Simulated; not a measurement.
**ZnS: what the settings do to the optical spectrum**

How far do the settings move the optical read-outs of ZnS? The cell comes from an older database entry, whose edges can differ from later determinations, mostly by under a per cent.

Calculated with an electronic-structure code; DFT, PBE, plane-wave PAW, default files, scalar-relativistic, independent-particle optical response without local fields.

Report form: the programs' logs are mostly left out.

The database entry behind the starting cell differs from later determinations by our own check (about 0.1 % short), so it need not match the best structure at ambient conditions.

## (1) Set-up

The structure is cubic, space group F-43m (No. 216). Conventional cell: a = 5.404 Å, b = 5.404 Å, c = 5.404 Å, α = 90.00°, β = 90.00°, γ = 90.00°. Zn has 4 S at 2.34 Å nearest. Nearest to S lie 4 Zn at 2.34 Å. Farther neighbours and most contacts between anions are not listed.

## (2) Spectrum

The spectrum is a sum over vertical transitions between filled and empty bands at the fixed density, so many empty bands are needed.

The input, input.yaml:

```yaml
crystal:
  lattice:
    - [0.0, 2.702, 2.702]
    - [2.702, 0.0, 2.702]
    - [2.702, 2.702, 0.0]
  atoms:
    - { symbol: Zn, position: [0.75, 0.75, 0.75] }
    - { symbol: S, position: [0.0, 0.0, 0.0] }
kpoints:
  mp_grid: { grid: [8, 8, 8] }
scf:
  occupations: { method: fixed }
hamiltonian:
  xc: pbe
  pseudopotentials: { kind: paw }
output:
  optics:
    e_range: [0, 14]
    de: 0.05
    sigma: 0.1
    nscf_kmesh: { grid: [8, 8, 8] }
    bands: { spectra_wanted_up_to: 14 }
```

On the command line:

```bash
$ dft run input.yaml --threads 4 --pin off --max-ram 8192MiB --backend cpu --events-out ev --progress --plain --runs-dir out
```

Run time: 7 s. Hardware: 4 threads of Intel Xeon at 2.50GHz (Skylake/Cascade Lake), shared host; peak memory 0.51 GiB.

Numbers from this step:

- electronic dielectric constant ε∞, mean over x, y and z (by symmetry where fewer were run): 6.304
- absorption onset, first axis (α over 10⁴ cm⁻¹, or the direct gap if that lies higher): 2.145 eV
- main peak of Im epsilon, first axis: 5.940 eV
- photocurrent from vertical transitions in a film 500 nm thick on a perfect mirror (two passes), AM1.5G, no front reflection, all carriers collected: 11.35 mA/cm²
- least direct gap on the mesh: 2.109 eV
- bands summed: 23
- spectra valid up to: 21.93 eV
- program's estimate of the k-sum error in Im epsilon: 0.16 %
- electrons in the f-sum: 8.288

The Im ε, any direction by photon energy; read off at these points:

| photon energy (eV) | Im ε, any direction |
| --- | --- |
| 1.750 | 0 |
| 2.000 | 0.0140 |
| 2.250 | 0.522 |
| 2.500 | 0.838 |
| 2.750 | 1.04 |
| 3.000 | 1.22 |
| 3.250 | 1.43 |
| 3.500 | 1.70 |
| 3.750 | 2.15 |
| 4.000 | 3.27 |
| 4.250 | 6.60 |
| 4.500 | 6.17 |
| 4.750 | 5.67 |
| 5.000 | 5.37 |
| 5.250 | 5.32 |
| 5.500 | 5.77 |
| 5.750 | 12.7 |
| 5.950 | 21.8 |
| 6.000 | 20.1 |
| 6.250 | 11.8 |
| 6.500 | 9.33 |
| 6.750 | 7.27 |
| 7.000 | 6.39 |
| 7.250 | 7.84 |
| 7.400 | 10.6 |
| 7.500 | 9.57 |
| 7.750 | 8.89 |
| 8.000 | 7.44 |
| 8.250 | 6.02 |
| 8.500 | 5.03 |
| 8.750 | 4.35 |
| 9.000 | 3.82 |
| 9.250 | 3.25 |
| 9.500 | 2.73 |
| 9.750 | 2.48 |
| 10.000 | 2.43 |
| 10.250 | 2.71 |
| 10.500 | 2.89 |
| 10.750 | 2.50 |
| 11.000 | 2.02 |
| 11.250 | 1.66 |
| 11.500 | 1.57 |
| 11.750 | 1.57 |
| 12.000 | 1.58 |
| 12.250 | 1.58 |
| 12.500 | 1.35 |
| 12.750 | 1.17 |
| 13.000 | 1.09 |
| 13.250 | 1.03 |
| 13.500 | 1.11 |
| 13.750 | 0.979 |
| 14.000 | 0.888 |

The most distinct maxima of the Im ε, any direction lie at 5.95 and 7.40 eV, the highest at 5.95 eV. 

## (3) Scissors of 0.4 eV

A scissors shift moves all empty bands up rigidly, as a cheap stand-in for the quasiparticle correction.

Changes to input.yaml since step 2:

```diff
@@ -20,2 +20,3 @@
     sigma: 0.1
+    scissors: 0.4
     nscf_kmesh: { grid: [8, 8, 8] }
```

The job ended after 7.4 s (4 threads; peak memory 0.51 GiB; 25 s of CPU time).

Numbers from this step:

* electronic dielectric constant ε∞, mean over x, y and z (by symmetry where fewer were run): 5.971
* absorption onset, first axis (α over 10⁴ cm⁻¹, or the direct gap if that lies higher): 2.529 eV
* main peak of Im epsilon, first axis: 6.340 eV
* photocurrent from vertical transitions in a film 500 nm thick on a perfect mirror (two passes), AM1.5G, no front reflection, all carriers collected: 5.654 mA/cm²
* least direct gap on the mesh: 2.509 eV
* bands summed: 22
* spectra valid up to: 20.69 eV
* electrons in the f-sum: 8.204

The runs together. Im ε against photon energy; read off at these points:

| photon energy (eV) | base run | scissors of 0.4 eV |
| --- | --- | --- |
| 1.750 | 0 | 0 |
| 2.000 | 0.0140 | 0 |
| 2.250 | 0.522 | 0 |
| 2.500 | 0.838 | 0.140 |
| 2.750 | 1.04 | 0.682 |
| 3.000 | 1.22 | 0.930 |
| 3.250 | 1.43 | 1.12 |
| 3.500 | 1.70 | 1.30 |
| 3.750 | 2.15 | 1.53 |
| 4.000 | 3.27 | 1.86 |
| 4.250 | 6.60 | 2.45 |
| 4.500 | 6.17 | 4.59 |
| 4.750 | 5.67 | 6.55 |
| 5.000 | 5.37 | 5.95 |
| 5.250 | 5.32 | 5.53 |
| 5.500 | 5.77 | 5.32 |
| 5.750 | 12.7 | 5.40 |
| 5.950 | 21.8 | 6.21 |
| 6.000 | 20.1 | 7.12 |
| 6.250 | 11.8 | 18.4 |
| 6.350 | 11.2 | 21.8 |
| 6.500 | 9.33 | 14.9 |
| 6.750 | 7.27 | 11.2 |
| 7.000 | 6.39 | 8.31 |
| 7.250 | 7.84 | 6.80 |
| 7.400 | 10.6 | 6.39 |
| 7.500 | 9.57 | 6.38 |
| 7.750 | 8.89 | 10.2 |
| 8.000 | 7.44 | 8.77 |
| 8.250 | 6.02 | 8.60 |
| 8.500 | 5.03 | 6.81 |
| 8.750 | 4.35 | 5.59 |
| 9.000 | 3.82 | 4.70 |
| 9.250 | 3.25 | 4.16 |
| 9.500 | 2.73 | 3.56 |
| 9.750 | 2.48 | 3.05 |
| 10.000 | 2.43 | 2.59 |
| 10.250 | 2.71 | 2.44 |
| 10.500 | 2.89 | 2.48 |
| 10.750 | 2.50 | 2.86 |
| 11.000 | 2.02 | 2.81 |
| 11.250 | 1.66 | 2.27 |
| 11.500 | 1.57 | 1.87 |
| 11.750 | 1.57 | 1.59 |
| 12.000 | 1.58 | 1.60 |
| 12.250 | 1.58 | 1.56 |
| 12.500 | 1.35 | 1.61 |
| 12.750 | 1.17 | 1.52 |
| 13.000 | 1.09 | 1.25 |
| 13.250 | 1.03 | 1.11 |
| 13.500 | 1.11 | 1.08 |
| 13.750 | 0.979 | 1.07 |
| 14.000 | 0.888 | 1.07 |

ε∞ goes from 6.30 to 5.97, the least direct gap goes from 2.11 to 2.51 eV, the onset goes from 2.14 to 2.53 eV and the main peak goes from 5.94 to 6.34 eV, at about the same cost.

## (4) Scissors of 0.8 eV

Changes to input.yaml since step 3:

```diff
@@ -20,3 +20,3 @@
     sigma: 0.1
-    scissors: 0.4
+    scissors: 0.8
     nscf_kmesh: { grid: [8, 8, 8] }
```

It took 7.9 s on 4 threads; peak memory 0.51 GiB; 26 s of CPU time.

This step gave:

| Quantity | Value |
| --- | --- |
| electronic dielectric constant ε∞, mean over x, y and z (by symmetry where fewer were run) | 5.682 |
| absorption onset, first axis (α over 10⁴ cm⁻¹, or the direct gap if that lies higher) | 2.917 eV |
| main peak of Im epsilon, first axis | 6.740 eV |
| photocurrent from vertical transitions in a film 500 nm thick on a perfect mirror (two passes), AM1.5G, no front reflection, all carriers collected | 2.230 mA/cm² |
| least direct gap on the mesh | 2.909 eV |
| spectra valid up to | 21.09 eV |

The runs together. The Im ε by photon energy; read off at these points:

| photon energy (eV) | base run | scissors of 0.8 eV |
| --- | --- | --- |
| 1.750 | 0 | 0 |
| 2.000 | 0.0140 | 0 |
| 2.250 | 0.522 | 0 |
| 2.500 | 0.838 | 0 |
| 2.750 | 1.04 | 0.00242 |
| 3.000 | 1.22 | 0.405 |
| 3.250 | 1.43 | 0.790 |
| 3.500 | 1.70 | 1.00 |
| 3.750 | 2.15 | 1.18 |
| 4.000 | 3.27 | 1.38 |
| 4.250 | 6.60 | 1.63 |
| 4.500 | 6.17 | 2.04 |
| 4.750 | 5.67 | 2.90 |
| 5.000 | 5.37 | 6.22 |
| 5.250 | 5.32 | 6.29 |
| 5.500 | 5.77 | 5.75 |
| 5.750 | 12.7 | 5.42 |
| 5.950 | 21.8 | 5.31 |
| 6.000 | 20.1 | 5.31 |
| 6.250 | 11.8 | 5.57 |
| 6.500 | 9.33 | 10.5 |
| 6.750 | 7.27 | 21.8 |
| 7.000 | 6.39 | 12.3 |
| 7.250 | 7.84 | 9.99 |
| 7.400 | 10.6 | 8.31 |
| 7.500 | 9.57 | 7.57 |
| 7.750 | 8.89 | 6.48 |
| 8.000 | 7.44 | 6.97 |
| 8.250 | 6.02 | 10.2 |
| 8.500 | 5.03 | 8.75 |
| 8.750 | 4.35 | 7.80 |
| 9.000 | 3.82 | 6.26 |
| 9.250 | 3.25 | 5.21 |
| 9.500 | 2.73 | 4.45 |
| 9.750 | 2.48 | 3.95 |
| 10.000 | 2.43 | 3.35 |
| 10.250 | 2.71 | 2.83 |
| 10.500 | 2.89 | 2.50 |
| 10.750 | 2.50 | 2.43 |
| 11.000 | 2.02 | 2.62 |
| 11.250 | 1.66 | 2.89 |
| 11.500 | 1.57 | 2.62 |
| 11.750 | 1.57 | 2.10 |
| 12.000 | 1.58 | 1.72 |
| 12.250 | 1.58 | 1.56 |
| 12.500 | 1.35 | 1.58 |
| 12.750 | 1.17 | 1.57 |
| 13.000 | 1.09 | 1.60 |
| 13.250 | 1.03 | 1.42 |
| 13.500 | 1.11 | 1.19 |
| 13.750 | 0.979 | 1.08 |
| 14.000 | 0.888 | 1.04 |

ε∞ goes from 6.30 to 5.68, the least direct gap goes from 2.11 to 2.91 eV, the onset goes from 2.14 to 2.92 eV and the main peak goes from 5.94 to 6.74 eV, at about the same cost.

## (5) Scissors of 1.2 eV

Changes to input.yaml since step 4:

```diff
@@ -20,3 +20,3 @@
     sigma: 0.1
-    scissors: 0.8
+    scissors: 1.2
     nscf_kmesh: { grid: [8, 8, 8] }
```

The job ended after 7.9 s (4 threads; peak memory 0.51 GiB).

Numbers from this step:

- electronic dielectric constant ε∞, mean over x, y and z (by symmetry where fewer were run): 5.428
- absorption onset, first axis (α over 10⁴ cm⁻¹, or the direct gap if that lies higher): 3.309 eV
- main peak of Im epsilon, first axis: 7.140 eV
- photocurrent from vertical transitions in a film 500 nm thick on a perfect mirror (two passes), AM1.5G, no front reflection, all carriers collected: 0.7552 mA/cm²
- least direct gap on the mesh: 3.309 eV
- spectra valid up to: 21.49 eV

The Im ε has structure finer than the step of the table below, so its rows give means over 0.5 eV, whole bins alone (the curve runs from 0 to 14 eV). Peaks (eV: height): base run 5.95: 21.8, 7.40: 10.6; scissors of 1.2 eV 7.15: 21.8, 8.60: 10.6.

The runs together. Im ε against photon energy; means over each step:

| photon energy (eV) | base run | scissors of 1.2 eV |
| --- | --- | --- |
| 1.5 | 0 | 0 |
| 2.0 | 0.115 | 0 |
| 2.5 | 0.823 | 0 |
| 3.0 | 1.23 | 0.00435 |
| 3.5 | 1.73 | 0.547 |
| 4.0 | 3.81 | 1.08 |
| 4.5 | 6.18 | 1.49 |
| 5.0 | 5.41 | 2.44 |
| 5.5 | 6.90 | 5.99 |
| 6.0 | 16.7 | 5.63 |
| 6.5 | 9.48 | 5.46 |
| 7.0 | 6.71 | 14.7 |
| 7.5 | 9.34 | 11.8 |
| 8.0 | 7.51 | 7.19 |
| 8.5 | 5.08 | 8.52 |
| 9.0 | 3.81 | 8.41 |
| 9.5 | 2.79 | 5.86 |
| 10.0 | 2.49 | 4.26 |
| 10.5 | 2.80 | 3.15 |
| 11.0 | 2.03 | 2.49 |
| 11.5 | 1.59 | 2.73 |
| 12.0 | 1.58 | 2.40 |
| 12.5 | 1.36 | 1.67 |
| 13.0 | 1.09 | 1.58 |
| 13.5 | 1.06 | 1.52 |

ε∞ goes from 6.30 to 5.43, the least direct gap goes from 2.11 to 3.31 eV, the onset goes from 2.14 to 3.31 eV and the main peak goes from 5.94 to 7.14 eV, at about the same cost.

## (6) Scissors of 1.6 eV

Changes to input.yaml since step 5:

```diff
@@ -20,3 +20,3 @@
     sigma: 0.1
-    scissors: 1.2
+    scissors: 1.6
     nscf_kmesh: { grid: [8, 8, 8] }
```

Elapsed: 8.5 s, on 4 threads; peak memory 0.5 GiB.

Read-outs, printed or worked out from the files:

| Property | Result |
| --- | --- |
| electronic dielectric constant ε∞, mean over x, y and z (by symmetry where fewer were run) | 5.203 |
| absorption onset, first axis (α over 10⁴ cm⁻¹, or the direct gap if that lies higher) | 3.709 eV |
| main peak of Im epsilon, first axis | 7.540 eV |
| photocurrent from vertical transitions in a film 500 nm thick on a perfect mirror (two passes), AM1.5G, no front reflection, all carriers collected | 0.1567 mA/cm² |
| least direct gap on the mesh | 3.709 eV |
| bands summed | 21 |
| spectra valid up to | 21.41 eV |
| electrons in the f-sum | 8.109 |

The runs together. The Im ε by photon energy; read off at these points:

| photon energy (eV) | base run | scissors of 1.6 eV |
| --- | --- | --- |
| 1.750 | 0 | 0 |
| 2.000 | 0.0140 | 0 |
| 2.250 | 0.522 | 0 |
| 2.500 | 0.838 | 0 |
| 2.750 | 1.04 | 0 |
| 3.000 | 1.22 | 0 |
| 3.250 | 1.43 | 0 |
| 3.500 | 1.70 | 2.7e-4 |
| 3.750 | 2.15 | 0.269 |
| 4.000 | 3.27 | 0.740 |
| 4.250 | 6.60 | 0.968 |
| 4.500 | 6.17 | 1.15 |
| 4.750 | 5.67 | 1.34 |
| 5.000 | 5.37 | 1.58 |
| 5.250 | 5.32 | 1.95 |
| 5.500 | 5.77 | 2.65 |
| 5.750 | 12.7 | 5.48 |
| 5.950 | 21.8 | 6.55 |
| 6.000 | 20.1 | 6.42 |
| 6.250 | 11.8 | 5.85 |
| 6.500 | 9.33 | 5.47 |
| 6.750 | 7.27 | 5.31 |
| 7.000 | 6.39 | 5.47 |
| 7.250 | 7.84 | 8.58 |
| 7.400 | 10.6 | 15.4 |
| 7.500 | 9.57 | 21.1 |
| 7.550 | 9.05 | 21.8 |
| 7.750 | 8.89 | 13.2 |
| 8.000 | 7.44 | 10.7 |
| 8.250 | 6.02 | 7.91 |
| 8.500 | 5.03 | 6.62 |
| 8.750 | 4.35 | 6.54 |
| 9.000 | 3.82 | 10.6 |
| 9.250 | 3.25 | 8.67 |
| 9.500 | 2.73 | 8.2 |
| 9.750 | 2.48 | 6.53 |
| 10.000 | 2.43 | 5.39 |
| 10.250 | 2.71 | 4.56 |
| 10.500 | 2.89 | 4.06 |
| 10.750 | 2.50 | 3.45 |
| 11.000 | 2.02 | 2.94 |
| 11.250 | 1.66 | 2.54 |
| 11.500 | 1.57 | 2.44 |
| 11.750 | 1.57 | 2.54 |
| 12.000 | 1.58 | 2.89 |
| 12.250 | 1.58 | 2.73 |
| 12.500 | 1.35 | 2.18 |
| 12.750 | 1.17 | 1.79 |
| 13.000 | 1.09 | 1.57 |
| 13.250 | 1.03 | 1.60 |
| 13.500 | 1.11 | 1.56 |
| 13.750 | 0.979 | 1.61 |
| 14.000 | 0.888 | 1.47 |

ε∞ goes from 6.30 to 5.20, the least direct gap goes from 2.11 to 3.71 eV, the onset goes from 2.14 to 3.71 eV and the main peak goes from 5.94 to 7.54 eV, at about the same cost.

## (7) Scissors of 2 eV

Changes to input.yaml since step 6:

```diff
@@ -20,3 +20,3 @@
     sigma: 0.1
-    scissors: 1.6
+    scissors: 2.0
     nscf_kmesh: { grid: [8, 8, 8] }
```

Wall time 8.2 s (4 threads); peak memory 0.51 GiB; 25 s of CPU time.

This step gave:

```
electronic dielectric constant ε∞, mean over x, y and z (by symmetry where fewer were run) : 5.002
absorption onset, first axis (α over 10⁴ cm⁻¹, or the direct gap if that lies higher)      : 4.109 eV
main peak of Im epsilon, first axis                                                        : 7.940 eV
least direct gap on the mesh                                                               : 4.109 eV
spectra valid up to                                                                        : 21.81 eV
```

The Im ε has structure finer than the step of the table below, so its rows give means over 0.5 eV, whole bins alone (the curve runs from 0 to 14 eV). Peaks (eV: height): base run 5.95: 21.8, 7.40: 10.6; scissors of 2 eV 7.95: 21.8, 9.40: 10.6.

The runs together. Table of Im ε by photon energy; means over each step:

| photon energy (eV) | base run | scissors of 2 eV |
| --- | --- | --- |
| 1.5 | 0 | 0 |
| 2.0 | 0.115 | 0 |
| 2.5 | 0.823 | 0 |
| 3.0 | 1.23 | 0 |
| 3.5 | 1.73 | 0 |
| 4.0 | 3.81 | 0.114 |
| 4.5 | 6.18 | 0.823 |
| 5.0 | 5.41 | 1.23 |
| 5.5 | 6.90 | 1.73 |
| 6.0 | 16.7 | 3.80 |
| 6.5 | 9.48 | 6.18 |
| 7.0 | 6.71 | 5.42 |
| 7.5 | 9.34 | 6.90 |
| 8.0 | 7.51 | 16.7 |
| 8.5 | 5.08 | 9.48 |
| 9.0 | 3.81 | 6.71 |
| 9.5 | 2.79 | 9.34 |
| 10.0 | 2.49 | 7.51 |
| 10.5 | 2.80 | 5.08 |
| 11.0 | 2.03 | 3.81 |
| 11.5 | 1.59 | 2.79 |
| 12.0 | 1.58 | 2.49 |
| 12.5 | 1.36 | 2.80 |
| 13.0 | 1.09 | 2.03 |
| 13.5 | 1.06 | 1.59 |

ε∞ goes from 6.30 to 5.00, the least direct gap goes from 2.11 to 4.11 eV, the onset goes from 2.14 to 4.11 eV and the main peak goes from 5.94 to 7.94 eV, at about the same cost.

## (8) Cost and result

Times are for 4 threads of Intel Xeon at 2.50GHz (Skylake/Cascade Lake), shared host. Results by setting:

| no. | run | least direct gap on the mesh (eV) | absorption onset, first axis (α over 10⁴ cm⁻¹, or the direct gap if that lies higher) (eV) | electronic dielectric constant ε∞, mean over x, y and z (by symmetry where fewer were run) | main peak of Im epsilon, first axis (eV) | time | memory (GiB) |
| --- | --- | --- | --- | --- | --- | --- | --- |
| 1 | spectrum | 2.109 | 2.145 | 6.304 | 5.940 | 7 s | 0.51 |
| 2 | scissors of 0.4 eV | 2.509 | 2.529 | 5.971 | 6.340 | 7.4 s | 0.51 |
| 3 | scissors of 0.8 eV | 2.909 | 2.917 | 5.682 | 6.740 | 7.9 s | 0.51 |
| 4 | scissors of 1.2 eV | 3.309 | 3.309 | 5.428 | 7.140 | 7.9 s | 0.51 |
| 5 | scissors of 1.6 eV | 3.709 | 3.709 | 5.203 | 7.540 | 8.5 s | 0.50 |
| 6 | scissors of 2 eV | 4.109 | 4.109 | 5.002 | 7.940 | 8.2 s | 0.51 |

## (9) Outcome

```yaml
electronic_dielectric_constant_eps_infinity_mean_over_x_y_and_z_by_symmetry_where_fewer_were_run_independent_particles: 6.30
absorption_onset_first_axis_alpha_over_1e4_cm_minus1_or_the_direct_gap_if_that_lies_higher: 2.14 eV
main_peak_of_im_epsilon_first_axis: 5.94 eV
photocurrent_from_vertical_transitions_in_a_film_500_nm_thick_on_a_perfect_mirror_two_passes_am1p5g_no_front_reflection_all_carriers_collected: 11.3 mA/cm²
```

ε∞ moves most in “scissors of 2 eV” (-21 %), “scissors of 1.6 eV” (-17 %) and “scissors of 1.2 eV” (-14 %). The absorption coefficient passes 10⁴ cm⁻¹ at 2.14 eV, inside the visible range. Across the runs of step 8 the least direct gap on the mesh runs from 2.11 eV (spectrum) to 4.11 eV (scissors of 2 eV). Excitons and phonon-assisted transitions are missing, and so are local fields; PBE gaps are as a rule too small, which pulls the onset down and ε∞ up. In the base run ε includes the program's bounded estimate of what the bands above those summed add.

[Logs are printed without paths, hosts, clocks, repeated set-up lines and the standing remarks that a program may print on its own settings, such as how far it seeks lower states.]

[Hosts, paths, dates, database ids (printed as entryN), source tags and the programs' standing remarks are cut or masked in the printed files.]
